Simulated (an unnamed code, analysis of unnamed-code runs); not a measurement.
# Calculated records

## A hop of Cl in SrCl2 (Fm-3m), charge +1

The cell holds 107 atoms: 36 Sr and 71 Cl. Its edges and angles: a = 14.653 Å, b = 14.653 Å, c = 19.538 Å, α = 60.0°, β = 60.0°, γ = 60.0°. It derives from SrCl2 (space group Fm-3m). Nearest the centre at fractional (0.333, 0.500, 0.500): Cl17 at 1.43 Å, Sr66 at 2.62 Å, Sr55 at 2.62 Å, Cl33 at 3.60 Å, Cl65 at 3.60 Å, Cl54 at 3.60 Å, Cl21 at 3.61 Å, Cl53 at 3.88 Å. The cell carries charge +1.

* method: plane-wave PAW DFT, PBEsol; relaxation of all atoms of a defect supercell at fixed charge in a uniform background (and 1 further level or step)
* program: unnamed code
* settings of one run: cutoff 420 eV, 1×1×1 k-mesh, hop length ideal 3.45383 Å, PAW set soft 2
* cost: 3 runs, 25 s in all on 1 × NVIDIA GB200 with 32 threads of Arm Neoverse V2, shared host (the runs of this entry)
* notes: The cell carries charge +1 in a uniform background. One k-point samples the zone, so gaps and level spacings can miss the band edges. Limits: one k-point off the zone centre stands for the whole zone.
* barrier forward: 0.23 eV
* barrier backward: 0.23 eV
* end less start: 0.00 eV
* hop length: 2.86 Å
* band iterations, as the log counts them: 4

The top of the band lies 0.23 eV above the start and 0.23 eV above the end, which are alike in energy and neighbours. With an assumed prefactor of 1e13 per second it gives one hop a second along this one path at about 90 K; whether such hops link up through the crystal wasn't checked.

### A hop of Mg in MgSc2S4 (Fd-3m), charge +2

The cell holds 57 atoms: 9 Mg, 16 Sc and 32 S. Cell: a = 10.581 Å, b = 10.581 Å, c = 10.581 Å, α = 90.0°, β = 90.0°, γ = 90.0°. It derives from MgSc2S4 (space group Fd-3m). Nearest the centre at fractional (0.250, 0.250, 0.129): Mg57 at 0.82 Å, S25 at 2.13 Å, S53 at 2.13 Å, S29 at 3.10 Å, S49 at 3.12 Å, S41 at 3.20 Å, S37 at 3.21 Å, Sc17 at 3.27 Å. The cell carries charge +2.

| Quantity | Value |
| --- | --- |
| method | plane-wave PAW DFT, PBEsol; relaxation of all atoms of a defect supercell at fixed charge in a uniform background (and 3 further levels or steps) |
| program | unnamed code and analysis of the unnamed code runs 0.2.0 |
| settings of one run | cutoff 420 eV, 1×1×1 k-mesh, hop length ideal 2.56423 Å, PAW set soft 2 |
| cost | 6 runs, 48 s in all on 1 × NVIDIA GB200 with 32 threads of Arm Neoverse V2, shared host (the runs of this entry) |
| notes | In doubt: the saddle or end points were not verified (unnamed code), which bears on barriers. The cell carries charge +2 in a uniform background. One k-point samples the zone, so gaps and level spacings can miss the band edges. In at least one step between neighbouring images a covalent bond changes partner or an atom goes far. The images sample such a step coarsely, so the top may lie higher. On the mesh of more k-points the top lies 0.02 eV above the start and 0.02 eV above the end, so the band’s own sampling is not converged. |
| end less start | 0.02 eV |
| hop length | 1.88 Å |
| band iterations, as the log counts them | 21 |

The top of the band lies 0.02 eV above the start and 0.00 eV above the end. An image after the top lies under the end, so a lower structure than the end lies on the path.

[Hosts, paths, dates, database ids (printed as entryN), source tags and the programs' standing remarks are cut or masked in the printed files.]
